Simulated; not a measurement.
# Calculated records

```yaml
crystal:
  lattice:
    - [2.0458470879, 1.1811703669, 6.7526251886]
    - [-2.0458470879, 1.1811703669, 6.7526251886]
    - [0.0, -2.3623407338, 6.7526251886]
  atoms:
    - { symbol: Tl, position: [0.5, 0.5, 0.5] }
    - { symbol: Yb, position: [0.0, 0.0, 0.0], spin: 1.0 }
    - { symbol: S, position: [0.742288, 0.742288, 0.742288] }
    - { symbol: S, position: [0.257712, 0.257712, 0.257712] }
magnetization:
  spin_polarized: true
kpoints:
  mp_grid: { grid: [10, 10, 10] }
  band_path:
    path:
      - [[0.0, 0.0, 0.0], [0.5, 0.5, 0.5], [0.812935, 0.187065, 0.5]]
      - [[0.5, -0.187065, 0.187065], [0.5, 0.0, 0.0], [0.0, 0.0, 0.0], [0.343532, -0.343532, 0.0]]
      - [[0.656468, 0.0, 0.343532], [0.5, 0.0, 0.5], [0.0, 0.0, 0.0]]
    npoints: 7
scf:
  occupations: { method: fermi_dirac, width: 0.05 }
  n_extra_bands: 10
hamiltonian:
  xc: lda
  pseudopotentials: { kind: paw }
  hubbard: [{ species: Yb, l: f, u_eff: 6 }]
output:
  forces: true
  stress: true
  dos:
    projected: true
    de: 0.05
    e_range: [-30, 12]
    nscf_kmesh: { grid: [14, 14, 14] }
  fatbands: true
  eigenstates:
    kpoints:
      - [0.0, 0.0, 0.0]
      - [-0.04195792, -0.04225017, -0.08362358]
      - [-0.08391583, -0.08450033, -0.16724717]
      - [-0.12587375, -0.1267505, -0.25087075]
      - [-0.16783167, -0.16900067, -0.33449433]
      - [-0.20978958, -0.21125083, -0.41811792]
      # [... 46 more points ...]
      - [-0.335651, -0.42190267, 0.08161633]
      - [-0.419573, -0.46445233, 0.03906667]
    e_range: [-9.0, 4.0]
    unfold: { supercell_matrix: [[-1, 2, 0], [0, 2, -1], [-1, 2, -1]] }
  write_density: true
  write_potential: true
  elf: true
  volumetric_format: npy
# title: YbTlS2: spectral function in the small cell's zone
# method: DFT, LDA+U, plane-wave PAW, default files, scalar-relativistic
# program: unnamed code
# settings: cutoff 420 eV, 10×10×10 k-mesh, Fermi-Dirac occupations, smearing width 0.05 eV, collinear spin, photon energies (21.2, 40.8, 1486.7, 5950, 9251.7) eV, gaussian fwhm 0.15 eV, lorentzian fwhm at zero 0.05 eV, lorentzian slope 0.05 eV per eV, sample temperature 300 K, light linear, analyser angle 54.7 deg from the beam (unpolarised) or the polarisation (linear), emission gaussian fwhm 0.5 eV, DOS k mesh 14×14×14, DOS method tetrahedron, spectral half width 0.15 eV, supercell matrix ([-1, 2, 0], [0, 2, -1], [-1, 2, -1]), paw, starting moments 0 1 0 0 μB
# cost: 1 run, 2.5 min in all on 4 threads of Intel Xeon Platinum 8375C at 2.90GHz (Ice Lake), shared host (the runs of this entry)
# notes: The program’s warnings: filled band counts differ across k points, open shell order in doubt and stability check not made. Band theory can’t give the multiplets or the screened and unscreened peaks that open f shells show in photoemission, so the f part is a rough guide. Spin–orbit coupling is left out, which matters for the heavy atoms here.
# least gap of the main run, on its meshes and path: under 0.05 eV or none
# weight of the stored levels near the edges (6 eV each way at most) held by levels of under half a state: 32 %, in 13.3 levels a point
# strongest listed peak within 13 eV of the zero, at 1486.7 eV: 0.8 eV binding, mostly Yb 4f
# strongest listed peak within 13 eV of the zero, at 21.2 eV: 1.5 eV binding, mostly S 3p
# Tl 5d centre of the filled part: -10.19 eV (10.0 states an atom)
```

[Logs are printed without paths, hosts, clocks, repeated set-up lines and the standing remarks that a program may print on its own settings, such as how far it seeks lower states.]

[Hosts, paths, dates, database ids (printed as entryN), source tags and the programs' standing remarks are cut or masked in the printed files.]

[Maps of the electrostatic potential energy from the program leave out the sawtooth potential of an applied field or a dipole correction, so their vacuum need not be flat; work functions include it.]
